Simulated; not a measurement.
# Charge state 0 of V_N in GaN (F-43m), part 2 of 2

How does the lattice of GaN (F-43m) respond to V_N at charge 0, and which states lie at the filling edge? The model is a cell of 54 host atoms with 1 N taken out.

Plane-wave PAW DFT, r2SCAN; relaxation and single points of a defect supercell.

So far: Starting point; Relaxing the atoms, r2SCAN.

**3. Single point**

Level of this step: plane-wave PAW DFT, r2SCAN; single point of a neutral defect supercell on the structure relaxed with r2SCAN; PAW set soft_1.

This run also reports how far each state near the gap is spread, and the spin density at the nuclei.

Contents of q0_M1.point/input.yaml:

```yaml
crystal:
  checkpoint: "../q0_M1.relax.run"
  host: checkpoint
basis:
  ecutwfc: 500
  xc_grid: 2
hamiltonian:
  xc: r2scan
  pseudopotentials: { kind: paw, paw: { folder: soft_1 } }
kpoints:
  mp_grid: { grid: [2, 2, 2], shift: [0.5, 0.5, 0.5] }
magnetization:
  spin_polarized: true
  initial_magnetization: 1
  spin_locking: { lock_magnetization: hard }
scf:
  occupations: { method: fixed }
  max_iter: 60
output:
  forces: true
  eigenvalues: true
  charged_corrections:
    epsilon: 6.0
    static_epsilon: 10.56
    defect_position: [0.416667, 0.416667, 0.416667]
  eigenstates: { localisation: true }
  populations: true
  efg: {}
  band_densities: [{ bands: [v1, v1] }, { bands: [c1, c1] }]
  write_density: true
  write_potential: true
  volumetric_format: npy
checkpoint:
  read: "../q0_M1.relax.run"
  write: "../q0_M1.point.run"
  compress: false
  write_wavefunctions: false
  write_every: 100000
```

Run with:

```
$ dft run input.yaml --threads 4 --pin off --max-ram 15073MiB --backend cpu --events-out ev --progress --plain --runs-dir out
```

Numbers of over 12 decimals in the logs are rounded to 6 here.

The log of the run:

```text
[...]
crystal.checkpoint: the structure is that of <dir>, a `relax` run, at its step 14: its result, under r2scan at a charge of 0 e; 53 atoms read, 0 with a starting moment; crystal.structure_sha256 for this input is
[...]
Crystal: 53 atoms, lattice volume = 614.353 Å³
Basis set: ecut = 500 eV, 15593 PW (Γ), exchange–correlation on 144×144×144 points (8 copies of the dense FFT grid, shifted against one another)
Bands: 294, of which v1, the nominal top of the filled ones, is band 241 counted from 1 (240 counted from 0)
Symmetry: 1 space group operations
[...]
k-points: 4 of 8 (time reversal used)
[...]
Stability of the state it starts from, as read at its close in the collinear treatment: not read, because the mixer in use, unlike msr1, does not test its closes by its own steps (another_mixer); its run was given moments
Starting moments: Σ|m| = 1 μB on 53 of 53 sites; this step starts from the density that it was given
[...]
SCF iter   1: F=—  HF=-112373.141708 eV  |F-HF|=—  |Δ(HF+E_count)|=         —  Δρ=8.16e-7 (↑7.96e-7 ↓8.16e-7)  dr2=8.87e-9  dr2_τ=2.59e-11  dr2_m=1.09e-11  M=1.000 μB ∫|m|=1.134 μB  β_m=1.20  ethr=5.85e-12  ⟨swp⟩=3.4  Hψ=5812  notcnv=0
[...]
SCF iter   2: F=-112373.141708 eV  HF=-112373.141708 eV  |F-HF|=9.75e-10  |Δ(HF+E_count)|=   1.09e-9  Δρ=6.07e-7 (↑6.07e-7 ↓6.02e-7)  dr2=5.22e-9  dr2_τ=1.55e-11  dr2_m=1.64e-12  M=1.000 μB ∫|m|=1.134 μB  ethr=1.84e-12  ⟨swp⟩=5.0  Hψ=8790  notcnv=0
SCF 1 converged in 2 iterations: F = -112373.141708 eV  dr2 = 5.22e-9
[...]
this state was not tested for a lower state beside it, because the mixer in use, unlike msr1, does not test its closes by its own steps (another_mixer; see scf.mixing.algorithm and scf.lower_state_search)
SCF converged after 2 iterations
Magnetization: 1.0000 μB (241.0000 up, 240.0000 down)
Absolute magnetization: 1.1235 μB (∫|ρ↑−ρ↓|, with the PAW one-centre terms)
[...]
Per-site moments (μB) at R_I (Å): [(0.000184939, 0.802742), (0.00211871, 0.801825), (0.000751198, 0.801825), [... 50 left out ...]
Free energy (F): -112373.141708 eV
[...]
Internal energy: -112373.141708 eV  (E = F + TS)
E sigma→0 (E₀):  -112373.141708 eV
Fermi energy:    11.695008 (↑ 11.695008, ↓ 9.169882) eV
[...]
--- Forces (eV/Å), atoms counted from 1 ---
  atom   1  Ga    -0.00061999    -0.00043251    -0.00286548
  atom   2  N      0.00085207     0.00224458     0.00000341
  [... 9 atoms left out ...]
  atom  12  N      0.00182405     0.00388410     0.00543985
  [... 3 atoms left out ...]
  atom  16  N      0.00146118    -0.00439050    -0.00462231
  [... 7 atoms left out ...]
  atom  24  N      0.00333759    -0.00147896     0.00932732
  [... 1 atom left out ...]
  atom  26  N     -0.00086025    -0.00516799     0.00518442
  atom  27  Ga     0.00386694     0.00876671    -0.00853475
  atom  28  Ga    -0.00087158    -0.00667528    -0.00722386
  atom  29  N     -0.00195968     0.00084438     0.00483650
  [... 2 atoms left out ...]
  atom  32  Ga    -0.00073817     0.00774108     0.00678748
  [... 6 atoms left out ...]
  atom  39  N     -0.00341427     0.00428849    -0.00568122
  [... 4 atoms left out ...]
  atom  44  Ga     0.00299326    -0.00669476     0.00638309
  [... 9 atoms left out ...]
  max |Σ_I F_I| component: 2.87e-3 eV/Å
--- PAW observables at the nuclei: V_zz in 10²¹ V/m², potentials from the cell's mean, atoms counted from 1 ---
  [... 22 lines on atoms farther from the defect left out ...]
  atom  12  N  V_zz =    +0.750074   η = 0.2699   by run symmetry: allowed
            electrostatic potential = -517.745960 V   contact ρ = 1412.715303 e/Å³   contact ρ_s (e/Å³): all electrons +0.493472, valence +0.512731
  [... 6 lines on atoms farther from the defect left out ...]
  atom  16  N  V_zz =    +1.522275   η = 0.0802   by run symmetry: allowed
[...]
atom  24  N  V_zz =    +0.747392   η = 0.2723   by run symmetry: allowed
[...]
atom  26  N  V_zz =    +1.597563   η = 0.0309   by run symmetry: allowed
[...]
atom  27  Ga V_zz =    +6.948624   η = 0.4857   by run symmetry: allowed
[...]
atom  28  Ga V_zz =    +6.805209   η = 0.4984   by run symmetry: allowed
[...]
atom  29  N  V_zz =    +1.608388   η = 0.0423   by run symmetry: allowed
[...]
atom  32  Ga V_zz =    +6.778906   η = 0.4757   by run symmetry: allowed
[...]
atom  39  N  V_zz =    +1.522424   η = 0.0816   by run symmetry: allowed
[...]
atom  44  Ga V_zz =    +6.781368   η = 0.4744   by run symmetry: allowed
[...]
--- Band table (eV; the first three rows and the last of 8) ---
[...]
[... further k-points left out ...]
--- Löwdin populations: 53 sites ---
  site symbol       q [e]    m [muB]
     0     Ga     12.1643     0.0007
     1      N      5.8055     0.0023
  [... 9 atoms left out ...]
    11      N      5.7973     0.0363
  [... 3 atoms left out ...]
    15      N      5.7866    -0.0027
  [... 7 atoms left out ...]
    23      N      5.7974     0.0363
  [... 1 atom left out ...]
    25      N      5.7859    -0.0028
    26     Ga     12.3910     0.1337
    27     Ga     12.3965     0.1460
    28      N      5.7860    -0.0019
  [... 2 atoms left out ...]
    31     Ga     12.3959     0.1474
  [... 6 atoms left out ...]
    38      N      5.7866    -0.0027
  [... 4 atoms left out ...]
    43     Ga     12.3958     0.1469
  [... 9 atoms left out ...]
  spilling = 0.001649 (of n_electrons = 481.000000)
--- Band densities, each state counted as filled ---
  window                                       electrons  max residual (eV)  cut levels
  bands: [v1, v1]                    1.000000 + 1.000000             1.3e-5           0
  bands: [c1, c1]                    1.000000 + 1.000000             1.2e-5           0
```

The job ended after 71 s (4 threads of Intel Xeon 6975P-C (Granite Rapids), shared host; peak memory 4.7 GiB; 4.4 min of CPU time).

From eigenstates.tsv, first k-point; energies on the run's zero. The participation number counts the atoms that a state is spread over, of 53; bands count from 0.

| spin | band | energy (eV) | occupation | participation | largest share on | share |
| --- | --- | --- | --- | --- | --- | --- |
| down | 234 | 8.541 | 1.00 | 32.0 | N16 | 0.05 |
| down | 235 | 8.729 | 1.00 | 32.0 | N53 | 0.05 |
| down | 236 | 8.741 | 1.00 | 32.2 | N16 | 0.05 |
| down | 237 | 8.837 | 1.00 | 28.3 | Ga28 | 0.07 |
| down | 238 | 9.156 | 1.00 | 30.4 | N18 | 0.05 |
| down | 239 | 9.161 | 1.00 | 30.9 | N37 | 0.05 |
| down | 240 | 12.158 | 0.00 | 30.8 | Ga27 | 0.12 |
| down | 241 | 12.751 | 0.00 | 22.7 | Ga27 | 0.12 |
| down | 242 | 12.943 | 0.00 | 11.7 | Ga28 | 0.23 |
| down | 243 | 13.084 | 0.00 | 10.4 | Ga44 | 0.19 |
| down | 244 | 13.914 | 0.00 | 48.7 | Ga32 | 0.03 |
| up | 235 | 8.704 | 1.00 | 32.5 | N53 | 0.05 |
| up | 236 | 8.719 | 1.00 | 34.9 | N39 | 0.05 |
| up | 237 | 8.741 | 1.00 | 37.0 | N29 | 0.04 |
| up | 238 | 9.139 | 1.00 | 30.0 | N18 | 0.05 |
| up | 239 | 9.142 | 1.00 | 30.5 | N37 | 0.05 |
| up | 240 | 11.695 | 1.00 | 13.2 | Ga27 | 0.17 |
| up | 241 | 12.342 | 0.00 | 33.7 | Ga28 | 0.10 |
| up | 242 | 12.816 | 0.00 | 18.2 | Ga28 | 0.15 |
| up | 243 | 12.950 | 0.00 | 9.9 | Ga44 | 0.19 |
| up | 244 | 13.785 | 0.00 | 44.0 | Ga32 | 0.05 |
| up | 245 | 14.007 | 0.00 | 49.7 | Ga13 | 0.03 |

Under r2SCAN at the first k-point of a 2×2×2 shifted mesh, the highest filled state is spin up, spread over 13 of 53 atoms, and the lowest empty one, 0.46 eV above it, is spin down, spread over 31 of 53 atoms.

Löwdin populations of the atoms near the centre, and their excess over far atoms of the same element, which can also hold differences between inequivalent host sites (the log counts sites from 0):

| atom | distance from the centre (Å) | electrons | excess |
| --- | --- | --- | --- |
| Ga28 | 1.88 | 12.397 | 0.231 |
| Ga44 | 1.89 | 12.396 | 0.230 |
| Ga27 | 1.90 | 12.391 | 0.225 |
| Ga32 | 1.90 | 12.396 | 0.230 |
| N29 | 3.11 | 5.786 | -0.020 |
| N39 | 3.12 | 5.787 | -0.019 |
| N16 | 3.12 | 5.787 | -0.019 |
| N26 | 3.13 | 5.786 | -0.020 |

The atoms' spheres hold 0.42 of the 1 μB, none over 0.04 μB.

Isotropic hyperfine couplings from the contact spin densities (Fermi contact term with core polarisation, no dipolar part), the largest:

| atom | isotope | distance from the centre (Å) | contact spin density (e/Å³) | A (MHz) |
| --- | --- | --- | --- | --- |
| Ga32 | 69Ga | 1.90 | 5.03 | 802.4 |
| Ga44 | 69Ga | 1.89 | 5.02 | 799.6 |
| Ga28 | 69Ga | 1.88 | 4.88 | 777.4 |
| Ga27 | 69Ga | 1.90 | 4.62 | 736.0 |
| Ga7 | 69Ga | 4.89 | 0.710 | 113.2 |
| Ga19 | 69Ga | 4.89 | 0.709 | 113.1 |
| Ga21 | 69Ga | 4.90 | 0.588 | 93.8 |
| Ga9 | 69Ga | 4.90 | 0.588 | 93.7 |
| Ga3 | 69Ga | 4.90 | 0.218 | 34.8 |
| N22 | 14N | 3.20 | 0.505 | 24.2 |

Spin density in the ac plane at fractional y = 0.417, through the centre, with atoms of N within 0.45 Å of it.

Ten even steps from '_' (-0.93 × 1e-2 e/Å³) to '@' (8.14 × 1e-2 e/Å³), each cell a mean:
```
......................______..........................
......................................................
......................................................
....................____..............................
..::..................................................
....--==..........__..................................
..::##@@--..__....________..........................__
....::--::__........________........................__
____....__....::::......__..........................__
________....::----::................................__
__..____..::--====--....__........____..............__
......__..::--++==--..____......__....................
..::==::__..--====::..____..::......::::::::..........
::--##@@::..::====::______::==--::__--@@++==::........
::::--##==....--==--..____--****==::..**%%--::........
........::....::----..____--**##++--....::::..........
............__..::::..____::==**++::::..__....__......
........................__..::====--::..____..........
................................::....______..........
..................______..........__..................
..................________......__..--##**::..........
......................__............::**##::..__......
......................____........__....::::..........
....................________........__....::::........
```
Columns run along a (9.5 Å), rows up along c (9.5 Å). Atoms in or near the plane, at fractional coordinates: N at (0.08, 0.08), N at (0.08, 0.42), N at (0.08, 0.75), N at (0.41, 0.09), N at (0.41, 0.75), N at (0.75, 0.08), N at (0.75, 0.42), N at (0.75, 0.75).

Electrostatic potential energy in the ac plane at fractional y = 0.417, through the centre, with atoms of N within 0.45 Å of it. With pseudopotentials it is smooth inside the atoms' cores, unlike the true potential.

Ten even steps from '_' (-39 eV) to '@' (13 eV), each cell a mean:
```
%%##@@@@@@@@##%%@@%%##@@@@@@@@##%%@@%%##@@@@@@@@##%%@@
####%%@@@@@@@@########%%@@@@@@%%########%%@@@@@@@@####
##%%%%@@@@@@@@@@%%####%%@@@@@@@@@@%%##%%@@@@@@@@@@@@%%
%%##%%@@@@@@@@@@@@%%%%@@@@@@@@@@@@@@%%##%%@@@@@@@@@@@@
++::--##@@@@@@@@@@++--==%%@@@@@@@@@@++::--##@@@@@@@@@@
++____::%%@@@@@@@@++____::%%@@@@@@@@++____::##@@@@@@@@
%%==____++%%%%%%%%%%--____++%%####%%%%==____++%%######
##%%**++##%%########%%++==**%%####%%##%%**++##%%##%%%%
%%##@@@@@@@@##%%%%##%%@@@@@@@@##%%@@%%##@@@@@@@@##%%@@
####%%@@@@@@%%########%%@@@@@@%%########%%@@@@@@%%####
##%%@@@@@@@@@@%%######%%@@@@@@@@@@%%##%%%%@@@@@@@@@@%%
%%##%%@@@@@@@@@@@@@@@@@@@@@@@@@@@@@@%%##%%@@@@@@@@@@@@
++::--##@@@@@@@@@@@@@@@@@@@@@@@@@@@@**::--##@@@@@@@@@@
++____::##@@%%%%@@@@@@@@@@@@@@%%%%@@**..__..##@@@@@@@@
%%==____++%%######%%@@@@@@@@%%######%%==____==%%######
##%%**++##%%##%%%%##%%@@@@@@%%##@@@@##%%##++**%%####%%
%%##@@@@@@@@%%##%%####@@@@@@@@##@@@@@@##%%@@@@@@##%%@@
####%%@@@@@@@@%%######%%@@@@@@%%##%%@@##%%@@@@@@@@####
####%%@@@@@@@@@@%%%%%%@@@@@@@@@@%%######%%@@@@@@@@@@%%
%%%%%%@@@@@@@@@@@@%%##%%@@@@@@@@@@@@%%%%%%@@@@@@@@@@@@
**::--##@@@@@@@@@@++..::**@@@@@@@@@@**::--##@@@@@@@@@@
**____..##@@@@@@@@**____..##@@@@@@@@**..__..##@@@@@@@@
%%==____++%%######%%++....++%%######%%==____==%%######
##%%**++**%%####%%##%%##**##%%##%%%%##%%**==**%%####%%
```
Columns run along a (9.5 Å; values clipped at the 3rd and 97th percentile), rows up along c (9.5 Å). Atoms in or near the plane, at fractional coordinates: N at (0.08, 0.08), N at (0.08, 0.42), N at (0.08, 0.75), N at (0.41, 0.09), N at (0.41, 0.75), N at (0.75, 0.08), N at (0.75, 0.42), N at (0.75, 0.75).

Valence density in the ac plane at fractional y = 0.417, through the centre, with atoms of N within 0.45 Å of it. It is the smooth field of the valence electrons, not physical close to the nuclei.

Ten even steps from '0' (0.1 e/Å³) to '9' (3.3 e/Å³), each cell a mean:
```
211110123210000123211111123
210000001210000001210000001
110000000110000001110000000
221000001221000001221000001
476200001465200001476200001
499720001499720001499720001
269941000269941001269941101
123431111124531122123431122
210111123111111123210110123
110000012100000001210000001
110000000000000000110000001
221000000000000001221000001
476200000000000001377300001
499720000000000001389830001
269941110000000111259951101
123431122100000144123431122
210110012100000149411110123
210000001100000013310000001
110000000110000001110000000
221000001232000001221000001
476300001487300001366200001
399820001399830001389820001
259951101158841101269951101
123431122112321122123532122
```
Columns run along a (9.5 Å), rows up along c (9.5 Å). Atoms in or near the plane, at fractional coordinates: N at (0.08, 0.08), N at (0.08, 0.42), N at (0.08, 0.75), N at (0.41, 0.09), N at (0.41, 0.75), N at (0.75, 0.08), N at (0.75, 0.42), N at (0.75, 0.75).

From the caveats of place-levels on the r2SCAN run of this state at a 2×2×2 shifted mesh, each cut to its opening words:

- charge 0 (1 μB): its alignment with the host at atomic sites is doubtful: the mean over the far sites moves by -0.0563 eV from their farther parts to their nearer, more than [...]
- charge 0 (1 μB): flagged: stability check not made

**4. What came out**

- charge: 0
- total moment: 1.00 μB, locked in the input
- energy gained in the first finished relaxation of this state as set up: 1.20 eV, from the randomly displaced start
- largest displacement from the ideal sites: 0.12 Å
- atoms nearest to the centre: Ga 1.88, Ga 1.89, Ga 1.90, Ga 1.90, N 3.11, N 3.12, N 3.12, N 3.13 Å
- highest filled state at the first k-point: spin up, spread over 13 of 53 atoms
- lowest empty state at the first k-point: 0.46 eV above it, spin down, spread over 31 of 53 atoms
- largest contact hyperfine coupling: 802 MHz (69Ga, Ga32)

What this shows: At charge 0 the cell relaxes by 1.20 eV from its start (a figure that depends in part on that start) in its first finished relaxation; after the last one (r2SCAN) atoms stand up to 0.12 Å from the ideal sites; at the first k-point the highest filled state is spread over 13 of 53 atoms and the lowest empty one lies 0.46 eV above it. place-levels (r2SCAN) holds charge 0 at 1 μB, and puts (+1/0) at 2.39 eV and (0/−1) at 2.64 eV (with band filling) above the valence top, with a gap of 2.17 eV. The energy fell by 1.203 eV from the randomly displaced start; against the sites as typed, Ga28 ends farthest off, by 0.12 Å, once the mean shift is taken out. Keep in mind: r2SCAN makes the gap too small and tends to spread out bound carriers.

[Logs are printed without paths, hosts, clocks, repeated set-up lines and the standing remarks that a program may print on its own settings, such as how far it seeks lower states.]

[Hosts, paths, dates, database ids (printed as entryN), source tags and the programs' standing remarks are cut or masked in the printed files.]

[A defect's name tells the site on which it was built; relaxed atoms can leave that site.]

[For some hosts the program warned that the k-mesh of the response run may be too coarse for force constants and the static dielectric constant; such warnings are not shown here.]
